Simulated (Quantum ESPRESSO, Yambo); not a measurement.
Two runs on GaN (F-43m).

```xyz
2
Lattice="0.0000 2.2535 2.2535 2.2535 0.0000 2.2535 2.2535 2.2535 0.0000" Properties=species:S:1:pos:R:3 pbc="T T T"
Ga    0.0000    0.0000    0.0000
N     3.3803    3.3803    3.3803
```

The cell and positions are those that the Materials Project relaxed with its own functionals (PBE, PBE+U or r2SCAN), kept fixed. This is not the form that GaN usually takes at ambient conditions.

The first (Yambo, G0W0 on PBE, norm-conserving files, 4×4×4 mesh, 108 bands, screening to 210.9 eV, Godby-Needs plasmon pole) moved the gap on the mesh from 1.75 eV to 2.56 eV.

Q: What gap does the second give (Yambo, evGW on PBE, norm-conserving files, 4×4×4 mesh, 108 bands, screening to 210.9 eV, Godby-Needs plasmon pole, carried to self-consistency)?

2.98 eV, that is +0.42 eV from the first. Updating W too weakens the screening and widens the gap further.

The 4×4×4 mesh is coarse for this cell, which bears on the long-range parts of exchange and screening.

The many-body steps are scalar-relativistic: spin-orbit coupling is not in them.

Wall times in the study that this comes from, which may hold more runs than are used here (PBE, GaN, 2 atoms, cutoff 104 Ry), all on 8 MPI ranks of Intel Xeon Platinum 8375C at 2.90GHz (Ice Lake), shared host:

| program | run | k-mesh | bands | runs | wall time |
| --- | --- | --- | --- | --- | --- |
| Quantum ESPRESSO's pw.x | SCF | 8×8×8 | – | 1 | 7.9 s |
| Quantum ESPRESSO's pw.x | states at fixed density | 4×4×4 | 108 | 1 | 5.3 s |

Each time is that of one step. Some steps read the files of earlier runs, which need not all be listed here.

[Paths, hosts, dates, memory and timing lines, banners, echoed tables and standing remarks are left out of the program output.]

[Logs are printed without paths, hosts, clocks, repeated set-up lines and the standing remarks that a program may print on its own settings, such as how far it seeks lower states.]

[Runs of the session that timed out or met a known fault of the program may be left out.]

[Hosts, paths, dates, database ids (printed as entryN), source tags and the programs' standing remarks are cut or masked in the printed files.]

[This study's Quantum ESPRESSO runs used version 7.5.]
